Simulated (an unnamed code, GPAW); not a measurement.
## Optical response of a layer of PtSe2 (model structure)

Aim: how much light one layer of PtSe2 (model structure) absorbs, and at which energies. The cell was made here by substitution or stacking, whether or not such a phase is known. The cell is first relaxed with the unnamed code.

Program: GPAW 26.7.0. Level of theory: DFT, PBE, plane-wave PAW (GPAW data sets), scalar-relativistic, RPA, optical limit. Results are calculated unless marked as measured.

## (1) The starting structure

The cell holds 3 atoms: 1 Pt and 2 Se. Its edges and angles: a = 3.695 Å, b = 3.695 Å, c = 28.592 Å, α = 90.0°, β = 90.0°, γ = 120.0°. All Te replaced by Se in a single layer of Te2Pt. Vacuum lies along c. The height across the vacuum is the one that the program set for its solve, not the one typed.

## (2) Relaxation

The structure was built or cut out here, so it is relaxed before any spectrum is computed.

This step: DFT, PBE, plane-wave PAW, default files, scalar-relativistic, relaxation (unnamed code).

input.yaml reads:

```yaml
crystal:
  lattice:
    - [3.6946504886, -2.9e-09, 0.0]
    - [-1.8473252418, 3.1996611827, 0.0]
    - [0.0, 0.0, 18.6005]
  atoms:
    - { symbol: Pt, position: [0.3333333333, 0.6666666667, 0.5] }
    - { symbol: Se, position: [0.0, 0.0, 0.56440672] }
    - { symbol: Se, position: [0.6666666667, 0.3333333333, 0.43559328] }
  periodic: [true, true, false]
kpoints:
  mp_grid: { grid: [7, 7, 1] }
scf:
  occupations: { method: fermi_dirac, width: 0.05 }
hamiltonian:
  xc: pbe
output:
  forces: true
  stress: true
  write_density: true
  write_potential: true
  elf: true
  volumetric_format: npy
relax:
  f_tol: 0.02
  max_steps: 50
  cell: {}
```

The run is started by

```console
$ dft run input.yaml --threads 1 --pin off --max-ram 4096MiB --backend cpu --events-out ev --progress --plain --runs-dir out
```

Numbers of over 12 decimals in the logs are rounded to 6 here.

What it wrote:

```text
Warning: crystal.periodic: the lattice vector that does not repeat stood 0.000° off the slab's normal, 18.601 Å along it as the deck builds it. The run solves the slab on a vector along the normal, 28.592 Å long, with every atom where it was (on the deck's vector they left 16.20 Å outside them, and the widest stretch free of ions among them is 1.20 Å). A fractional position that the run reports is one of the run's ce [...]
crystal.periodic: the lattice vector that does not repeat stood 0.000° off the slab's normal, 18.601 Å along it as the deck builds it. The run solves the slab on a vector along the normal, 28.592 Å long, with every atom where it was (on the deck's vector they left 16.20 Å outside them, and the widest stretch free of ions among them is 1.20 Å). A fractional position that the run reports is one of the run's cell, which [...]
Engine: dft, x86_64-unknown-linux-gnu
Pseudopotentials: kind: paw
Pseudopotential: Pt, paw, valence charge 18, recommended cutoff 420 eV (normal), Pt.paw
Pseudopotential: Se, paw, valence charge 16, recommended cutoff 420 eV (normal), Se.paw
Functional definition: PBE
  parameter kappa = 0.804
  parameter beta = 0.066725
  exchange = pbe_x(kappa = kappa, mu = beta*pi^2/3)
  correlation = pbe_c(beta = beta)
Crystal: 3 atoms, lattice volume = 338.004 Å³
Basis set: ecut = 420 eV, 6611 PW (Γ), exchange–correlation on 50×50×384 points (8 copies of the dense FFT grid, shifted against one another)
Bands: 30, of which v1, the nominal top of the filled ones, is band 25 counted from 1 (24 counted from 0)
Symmetry: 12 space group operations
Space group: P-3m1 (ITA 164), of the structure as read, at distance tolerance 7.0e-5 Å
k-points: 8 of 49
Non-local potential: Pt, projectors of the file, l = 0: 3, l = 1: 2, l = 2: 2, l = 3: 1
Non-local potential: Se, projectors of the file, l = 0: 2, l = 1: 2, l = 2: 3, l = 3: 1
PAW form: soft (Blöchl's): semilocal exchange-correlation on the pseudo side does not see the compensation charge
PAW one-centre angular grid: Pt, 590 points (default); XC on 64 Gauss nodes
PAW one-centre angular grid: Se, 590 points (default); XC on 64 Gauss nodes
Initial density: superposition of atomic densities (neutral atoms: chi_scale 0, normalization atom), corrected by the library's trained network
Initial wavefunctions: pseudopotential atomic-orbital guess
Functional: x = pbe(κ = 0.804, μ = 0.219515), c = pbe(β = 0.066725)
SCF iter   1: F=—  HF=-23462.106990 eV  |F-HF|=—  |Δ(HF+E_count)|=         —  Δρ=1.38e-3  dr2=5.66e-3  ethr=1.77e-3  ⟨swp⟩=13.0  Hψ=1562  notcnv=0
preconditioner: auto → Resta (q_TF=auto, 1.984 Å⁻¹)  ε∞=1.9  [insulator: Δε(μ)=1.499 eV  Ē_g=9.888 eV  σ=0.050 eV  W_gap=1.00  n_scr=36 (ndim 8)  ℏωp=9.5 eV  f_vac=0.790  D(μ)=0.00/eV (n_scr^D=0)  ε∞_Penn≈1.9  vacuum switching on, ρ_ref=7.1e-3 e/Å³]
SCF iter   2: F=—  HF=-23462.102615 eV  |F-HF|=—  |Δ(HF+E_count)|=   4.38e-3  Δρ=6.13e-4  dr2=1.33e-3  ethr=1.13e-5  ⟨swp⟩=3.8  Hψ=690  notcnv=0  defer=3
SCF iter   3: F=—  HF=-23462.102709 eV  |F-HF|=—  |Δ(HF+E_count)|=   9.42e-5  Δρ=3.96e-4  dr2=7.00e-4  ethr=2.65e-6  ⟨swp⟩=3.0  Hψ=407  notcnv=0  defer=3
SCF iter   4: F=—  HF=-23462.102654 eV  |F-HF|=—  |Δ(HF+E_count)|=   5.54e-5  Δρ=7.88e-5  dr2=1.34e-5  ethr=1.40e-6  ⟨swp⟩=3.0  Hψ=383  notcnv=0  defer=3
SCF iter   5: F=—  HF=-23462.102827 eV  |F-HF|=—  |Δ(HF+E_count)|=   1.73e-4  Δρ=1.99e-5  dr2=7.75e-7  ethr=2.68e-8  ⟨swp⟩=4.4  Hψ=608  notcnv=0  defer=3
SCF iter   6: F=-23462.102828 eV  HF=-23462.102828 eV  |F-HF|=1.78e-8  |Δ(HF+E_count)|=   1.06e-6  Δρ=3.72e-6  dr2=4.05e-8  ethr=2.00e-10  ⟨swp⟩=16.1  Hψ=2282  notcnv=0
SCF 1 converged in 6 iterations: F = -23462.102828 eV  dr2 = 4.05e-8
  greatest PAW one-centre occupation: 1.000 electrons in one spin orbital (limit 2), on the Pt atom at site 0 (counted from 0), in its partial waves of l = 0
relax step   1: F+E_penalty+E_count = -23462.10282787 eV  Δ(F+E_penalty+E_count) = +0.000e0 eV  max|allowed force component| = 1.822e0 eV/Å  Δτ_max = 0.0000 Å  P = +6.940 N/m  Ω = 338.004 Å³  fix = [c, alpha, beta]  reactions: c +0.000 N/m  (6 SCF iters, dr2 threshold 1.00e-7 eV, accepted)
Crystal: 3 atoms, lattice volume = 343.356 Å³
Basis set: ecut = 420 eV, 6767 PW (Γ), exchange–correlation on 50×50×384 points (8 copies of the dense FFT grid, shifted against one another)
Initial density: handed on by an earlier stage of this run
Initial wavefunctions: those handed on with the density
iter 1 solved again at ethr=1.50e-4 eV; its pass at ethr=3.10e-3 eV (dr2=7.49e-2 eV) is discarded
SCF iter   1: F=—  HF=-23462.312078 eV  |F-HF|=—  |Δ(HF+E_count)|=         —  Δρ=5.63e-3  dr2=7.60e-2  ethr=1.50e-4  ⟨swp⟩=2.0  Hψ=1632  notcnv=0
preconditioner: auto → Resta (q_TF=auto, 1.979 Å⁻¹)  ε∞=2.1  [insulator: Δε(μ)=1.326 eV  Ē_g=9.111 eV  σ=0.050 eV  W_gap=1.00  n_scr=36 (ndim 8)  ℏωp=9.4 eV  f_vac=0.776  D(μ)=0.00/eV (n_scr^D=0)  ε∞_Penn≈2.1  vacuum switching on, ρ_ref=6.0e-3 e/Å³]
SCF iter   2: F=—  HF=-23462.304837 eV  |F-HF|=—  |Δ(HF+E_count)|=   7.24e-3  Δρ=3.36e-3  dr2=3.58e-2  ethr=1.50e-4  ⟨swp⟩=3.9  Hψ=510  notcnv=0
SCF iter   3: F=—  HF=-23462.303356 eV  |F-HF|=—  |Δ(HF+E_count)|=   1.48e-3  Δρ=1.97e-3  dr2=1.62e-2  ethr=7.17e-5  ⟨swp⟩=2.6  Hψ=387  notcnv=0  defer=1
SCF iter   4: F=—  HF=-23462.301644 eV  |F-HF|=—  |Δ(HF+E_count)|=   1.71e-3  Δρ=3.85e-4  dr2=4.12e-4  ethr=3.24e-5  ⟨swp⟩=3.0  Hψ=430  notcnv=0  defer=1
SCF iter   5: F=—  HF=-23462.301692 eV  |F-HF|=—  |Δ(HF+E_count)|=   4.80e-5  Δρ=9.32e-5  dr2=3.00e-5  ethr=8.25e-7  ⟨swp⟩=3.1  Hψ=418  notcnv=0  defer=1
SCF iter   6: F=—  HF=-23462.301809 eV  |F-HF|=—  |Δ(HF+E_count)|=   1.17e-4  Δρ=1.89e-5  dr2=1.55e-6  ethr=5.99e-8  ⟨swp⟩=3.0  Hψ=394  notcnv=0  defer=1
SCF iter   7: F=-23462.301810 eV  HF=-23462.301810 eV  |F-HF|=1.09e-7  |Δ(HF+E_count)|=   1.01e-6  Δρ=5.64e-6  dr2=1.01e-7  ethr=6.00e-10  ⟨swp⟩=15.4  Hψ=2220  notcnv=0
SCF 2 converged in 7 iterations: F = -23462.301810 eV  dr2 = 1.01e-7
relax step   2: F+E_penalty+E_count = -23462.30181023 eV  Δ(F+E_penalty+E_count) = -1.990e-1 eV  max|allowed force component| = 7.770e-1 eV/Å  Δτ_max = 0.1964 Å  P = -1.491 N/m  Ω = 343.356 Å³  energy of the carried Pulay correction = -2.098e-4 eV  fix = [c, alpha, beta]  reactions: c -0.000 N/m  (7 SCF iters, dr2 threshold 3.00e-7 eV, accepted)
Crystal: 3 atoms, lattice volume = 347.658 Å³
Basis set: ecut = 420 eV, 6815 PW (Γ), exchange–correlation on 50×50×384 points (8 copies of the dense FFT grid, shifted against one another)
iter 1 solved again at ethr=1.85e-5 eV; its pass at ethr=3.10e-3 eV (dr2=9.24e-3 eV) is discarded
SCF iter   1: F=—  HF=-23462.362792 eV  |F-HF|=—  |Δ(HF+E_count)|=         —  Δρ=2.21e-3  dr2=7.96e-3  ethr=1.85e-5  ⟨swp⟩=3.1  Hψ=1525  notcnv=0
preconditioner: auto → Resta (q_TF=auto, 1.975 Å⁻¹)  ε∞=2.0  [insulator: Δε(μ)=1.512 eV  Ē_g=9.259 eV  σ=0.050 eV  W_gap=1.00  n_scr=34 (ndim 8)  ℏωp=9.3 eV  f_vac=0.783  D(μ)=0.00/eV (n_scr^D=0)  ε∞_Penn≈2.0  vacuum switching on, ρ_ref=6.2e-3 e/Å³]
SCF iter   2: F=—  HF=-23462.361604 eV  |F-HF|=—  |Δ(HF+E_count)|=   1.19e-3  Δρ=1.07e-3  dr2=1.59e-3  ethr=1.59e-5  ⟨swp⟩=2.2  Hψ=364  notcnv=0
SCF iter   3: F=—  HF=-23462.361636 eV  |F-HF|=—  |Δ(HF+E_count)|=   3.16e-5  Δρ=2.56e-4  dr2=4.36e-4  ethr=3.17e-6  ⟨swp⟩=2.9  Hψ=389  notcnv=0
SCF iter   4: F=—  HF=-23462.361594 eV  |F-HF|=—  |Δ(HF+E_count)|=   4.19e-5  Δρ=1.74e-4  dr2=1.71e-4  ethr=8.71e-7  ⟨swp⟩=4.0  Hψ=562  notcnv=0
SCF iter   5: F=—  HF=-23462.361711 eV  |F-HF|=—  |Δ(HF+E_count)|=   1.17e-4  Δρ=3.54e-5  dr2=4.54e-6  ethr=3.42e-7  ⟨swp⟩=2.2  Hψ=307  notcnv=0
SCF iter   6: F=—  HF=-23462.361712 eV  |F-HF|=—  |Δ(HF+E_count)|=   5.87e-7  Δρ=9.78e-6  dr2=5.20e-7  ethr=9.07e-9  ⟨swp⟩=3.5  Hψ=440  notcnv=0
SCF iter   7: F=-23462.361712 eV  HF=-23462.361712 eV  |F-HF|=1.77e-8  |Δ(HF+E_count)|=   1.80e-7  Δρ=2.04e-6  dr2=1.26e-8  ethr=6.00e-10  ⟨swp⟩=14.2  Hψ=2139  notcnv=0
SCF 3 converged in 7 iterations: F = -23462.361712 eV  dr2 = 1.26e-8
relax step   3: F+E_penalty+E_count = -23462.36171199 eV  Δ(F+E_penalty+E_count) = -5.990e-2 eV  max|allowed force component| = 9.744e-2 eV/Å  Δτ_max = 0.0772 Å  P = -0.244 N/m  Ω = 347.658 Å³  energy of the carried Pulay correction = -3.760e-4 eV  fix = [c, alpha, beta]  reactions: c -0.000 N/m  (7 SCF iters, dr2 threshold 3.00e-7 eV, accepted)
[...]
relax step   4: F+E_penalty+E_count = -23462.36255495 eV  Δ(F+E_penalty+E_count) = -8.430e-4 eV  max|allowed force component| = 4.460e-3 eV/Å  Δτ_max = 0.0099 Å  P = -0.001 N/m  Ω = 347.915 Å³  energy of the carried Pulay correction = -3.858e-4 eV  fix = [c, alpha, beta]  reactions: c -0.000 N/m  (5 SCF iters, dr2 threshold 3.00e-7 eV, accepted)
Basis set: ecut = 420 eV, 6815 PW (Γ), exchange–correlation on 54×54×384 points (8 copies of the dense FFT grid, shifted against one another)
Initial wavefunctions: pseudopotential atomic-orbital guess (no wavefunctions were taken with the density)
iter 1 solved again at ethr=5.71e-7 eV; its pass at ethr=3.10e-3 eV (dr2=2.86e-4 eV) is discarded
SCF iter   1: F=—  HF=-23462.352008 eV  |F-HF|=—  |Δ(HF+E_count)|=         —  Δρ=2.45e-4  dr2=6.60e-6  ethr=5.71e-7  ⟨swp⟩=5.9  Hψ=2338  notcnv=0
preconditioner: auto → Resta (q_TF=auto, 1.975 Å⁻¹)  ε∞=2.0  [insulator: Δε(μ)=1.533 eV  Ē_g=9.263 eV  σ=0.050 eV  W_gap=1.00  n_scr=34 (ndim 8)  ℏωp=9.3 eV  f_vac=0.783  D(μ)=0.00/eV (n_scr^D=0)  ε∞_Penn≈2.0  vacuum switching on, ρ_ref=6.2e-3 e/Å³]
SCF iter   2: F=—  HF=-23462.358803 eV  |F-HF|=—  |Δ(HF+E_count)|=   6.79e-3  Δρ=1.23e-4  dr2=1.30e-6  ethr=1.32e-8  ⟨swp⟩=4.1  Hψ=587  notcnv=0
SCF iter   3: F=—  HF=-23462.362365 eV  |F-HF|=—  |Δ(HF+E_count)|=   3.56e-3  Δρ=3.29e-5  dr2=4.01e-7  ethr=2.59e-9  ⟨swp⟩=4.2  Hψ=533  notcnv=0
SCF iter   4: F=—  HF=-23462.362816 eV  |F-HF|=—  |Δ(HF+E_count)|=   4.51e-4  Δρ=1.25e-5  dr2=5.16e-7  ethr=8.02e-10  ⟨swp⟩=3.5  Hψ=556  notcnv=0
SCF iter   5: F=—  HF=-23462.362886 eV  |F-HF|=—  |Δ(HF+E_count)|=   6.94e-5  Δρ=2.16e-6  dr2=1.29e-8  ethr=8.02e-10  ⟨swp⟩=3.0  Hψ=367  notcnv=0
SCF iter   6: F=—  HF=-23462.362892 eV  |F-HF|=—  |Δ(HF+E_count)|=   6.27e-6  Δρ=4.88e-7  dr2=6.48e-10  ethr=2.58e-11  ⟨swp⟩=3.5  Hψ=426  notcnv=0
SCF iter   7: F=—  HF=-23462.362893 eV  |F-HF|=—  |Δ(HF+E_count)|=   5.51e-7  Δρ=1.12e-7  dr2=1.02e-10  ethr=1.30e-12  ⟨swp⟩=3.5  Hψ=423  notcnv=0
SCF iter   8: F=-23462.362893 eV  HF=-23462.362893 eV  |F-HF|=8.59e-10  |Δ(HF+E_count)|=   1.29e-8  Δρ=2.90e-8  dr2=4.71e-12  ethr=1.00e-12  ⟨swp⟩=15.5  Hψ=1675  notcnv=0
SCF 5 converged in 8 iterations: F = -23462.362893 eV  dr2 = 4.71e-12
relax step   5: F+E_penalty+E_count = -23462.36289267 eV  Δ(F+E_penalty+E_count) = -3.377e-4 eV  max|allowed force component| = 4.290e-3 eV/Å  Δτ_max = 0.0000 Å  P = -0.004 N/m  Ω = 347.915 Å³  fix = [c, alpha, beta]  reactions: c -0.000 N/m  stress off target by 4.12e-3 N/m on what of the cell is left free  SCF on the basis re-selected at this cell (its energy is not comparable with the rows above)  (8 SCF iters)
basis re-selected at this cell: Δ(F+E_penalty+E_count) = -3.377e-4 eV, ΔP = -0.003 N/m vs the last step (what re-selecting the basis moved, of the pressure what is left beyond the Pulay correction that the steps carried, after the strain that the cell walked since its last selection, with what the two solves' SCF thresholds leave and, on support functions, any second-order correction that the steps lacked; it is no measure of the basis error at this ecutwfc). The dense FFT grid was sized anew with the basis: this SCF ran on 27×27×192 points, the steps before it on 25×25×192, so part of this shift can come from that change (see relax.cell in the input reference). [rest of the remark cut]
SCF converged after 8 iterations
Free energy (F): -23462.362893 eV
Harris-Foulkes:  -23462.362893 eV  (|F-HF|=8.59e-10)
Internal energy: -23462.362893 eV  (E = F + TS)
E sigma→0 (E₀):  -23462.362893 eV
Entropy (-TS):   -0.000000 eV (-0.000 meV/atom)
Fermi energy:    -4.952597 eV
--- Per-component energies (eV) ---
  E_band       = -1846.677711
  E_kinetic    = 872.320254
  E_local      = -115050.743810  (includes V_loc(G=0)·N_el)
  E_nonlocal   = -990.859404
  E_hartree    = 56836.871911
  E_xc         = -469.370372
  E_vxc        = -498.060967  (∫ρ·V_xc dr)
  E_paw        = -13277.746799  (= ΣΔE_a)
  E_vpaw       = 146.923349  (= ΣTr[D̂ρ^β])
  E_aug_tail   = -0.001001  (compensation charges beyond the density's cutoff)
  E_ewald      = 48617.166329
  E_smearing   = -0.000000  (= −TS)
  E_closure    = -0.000000  (closes the sum)
  Σ components = -23462.362893   (vs F -23462.362893, Δ=0.00e0)
--- Forces (eV/Å), atoms counted from 1 ---
  atom   1  Pt     0.00000000     0.00000000     0.00000000
  atom   2  Se     0.00000000     0.00000000     0.00428972
  atom   3  Se    -0.00000000     0.00000000    -0.00428972
  max |Σ_I F_I| component: 1.16e-18 eV/Å
--- 2D stress c σ (N/m, compression-positive) ---
       -0.004119       0.000000      -0.000000
        0.000000      -0.004119       0.000000
       -0.000000       0.000000      -0.000000
  P = ½ c Tr σ = -0.0041 N/m
--- Band table (eV; the first three rows and the last of 8) ---
  k-point 0: bands = [... 21 lower, -6.9137, -6.2792, -5.7360, -5.7360, -2.7763, -2.7763, -1.2066, -0.4565, ... 1 higher]
  k-point 1: bands = [... 21 lower, -7.5069, -5.9639, -5.8417, -5.7697, -3.8539, -3.0317, -0.5520, -0.1393, ... 1 higher]
  k-point 2: bands = [... 21 lower, -7.9295, -6.5966, -6.2739, -6.0364, -4.1968, -3.1621, -0.4561, 0.5077, ... 1 higher]
  k-point 7: bands = [... 21 lower, -8.0693, -7.8015, -6.9502, -6.3822, -4.1018, -3.6370, 0.3362, 1.6719, ... 1 higher]
  the weakly bound empty levels are not read free of the cell's end (no_gap_told)
--- Relaxed structure (4 steps of the walk, 4 accepted, 1 SCFs on fresh bases) ---
  F+E_penalty+E_count = -23462.36289267 eV   max|allowed force component| = 4.290e-3 eV/Å   (the final SCF, on the basis selected at the relaxed cell)
  cell:  # Å, volume = 347.9148 Å³
    - [3.748426, -2.935488720707047e-9, 0]
    - [-1.874213, 3.246232, 0]
    - [0, 0, 28.59198878144]
  atoms:
    - { symbol: Pt, position: [0.333333, 0.666667, 0.325275] }
    - { symbol: Se, position: [0, 0, 0.371000] }
    - { symbol: Se, position: [0.666667, 0.333333, 0.279549] }
```

Run time: 24 s. Hardware: 1 thread of Intel Xeon Platinum 8375C at 2.90GHz (Ice Lake), shared host; peak memory 0.6 GiB.

With the open boundary the program solves in a cell lengthened to 28.6 Å along the normal; volumes below are of that cell.

The steps of the relaxation:

```
step  energy less that of the first step (eV)  largest force component (eV/Å)  volume (Å³)
   1                                   0.0000                          1.8225       338.00
   2                                  -0.1990                          0.7770       343.36
   3                                  -0.2589                          0.0974       347.66
   4                                  -0.2597                          0.0045       347.91
  5*                                  -0.2601                          0.0043       347.91
```

Relaxation steps marked * repeat the geometry before them on a plane-wave basis chosen anew for their cell, so energy and pressure can jump there.

Forces are held to the 12 operations that the run works with; a distortion that breaks them can't arise in this run.

```
cell as run  before  after  change
      a (Å)   3.695  3.748  +1.5 %
      b (Å)   3.695  3.748  +1.5 %
```

The atoms that moved most (Å, along periodic axes as changes of fractional coordinates times the final cell, across vacuum about the mean position):

```
atom     dx     dy      dz  length
 Se2  0.000  0.000   0.109   0.109
 Se3  0.000  0.000  -0.109   0.109
```

Final coordinates:

```xyz
3
Lattice="3.7484 0.0000 0.0000 -1.8742 3.2462 0.0000 0.0000 0.0000 28.5920" Properties=species:S:1:pos:R:3
Pt    0.0000    2.1642    9.3003
Se    0.0000    0.0000   10.6076
Se    1.8742    1.0821    7.9929
```

The relaxation ends with a largest force component of 0.0043 eV/Å.

(Continued in part 2 of 2.)

[Machine, clock and banner lines and Python warnings are left out of the logs.]

[Logs are printed without paths, hosts, clocks, repeated set-up lines and the standing remarks that a program may print on its own settings, such as how far it seeks lower states.]

[Hosts, paths, dates, database ids (printed as entryN), source tags and the programs' standing remarks are cut or masked in the printed files.]
